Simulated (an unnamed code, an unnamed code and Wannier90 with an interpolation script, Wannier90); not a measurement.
An input for the unnamed code (PbClF (Matlockite)):

```yaml
crystal:
  lattice:
    - [4.106, 0.0, 0.0]
    - [0.0, 4.106, 0.0]
    - [0.0, 0.0, 7.23]
  atoms:
    - { symbol: Pb, position: [0.0, 0.5, 0.2] }
    - { symbol: Pb, position: [0.5, 0.0, 0.8] }
    - { symbol: Cl, position: [0.0, 0.5, 0.65] }
    - { symbol: Cl, position: [0.5, 0.0, 0.35] }
    - { symbol: F, position: [0.0, 0.0, 0.0] }
    - { symbol: F, position: [0.5, 0.5, 0.0] }
kpoints:
  mp_grid: { grid: [4, 4, 2] }
hamiltonian:
  xc: lda
scf:
  occupations: { method: fixed }
gw:
  n_empty_bands: 458
  ecut_chi: 140.0
  qp_bands: [v12, c4]
  screening: { model: contour_deformation }
```

```sh
dft run input.yaml --threads 4 --pin off --max-ram 18432MiB --backend cpu --events-out ev --progress --plain --runs-dir out
```

How long will it take on 4 threads of Arm Neoverse V1, shared host, and how much memory?

It took 8.8 min; on shared hardware allow 4.4 min to 18 min. Peak host memory was 1.8 GiB. The sizes that set the cost: 2385 plane waves a state, 12 irreducible k points, 486 bands summed, 441 plane waves in the screening and 7 SCF cycles.

The screening grows as filled bands × empty bands × pairs of k points, times the square of the screening basis for the matrix.

[Paths, hosts, dates, memory and timing lines, banners, echoed tables and standing remarks are left out of the program output.]

[Logs are printed without paths, hosts, clocks, repeated set-up lines and the standing remarks that a program may print on its own settings, such as how far it seeks lower states.]

[Runs of the session that timed out or met a known fault of the program may be left out.]

[Hosts, paths, dates, database ids (printed as entryN), source tags and the programs' standing remarks are cut or masked in the printed files.]
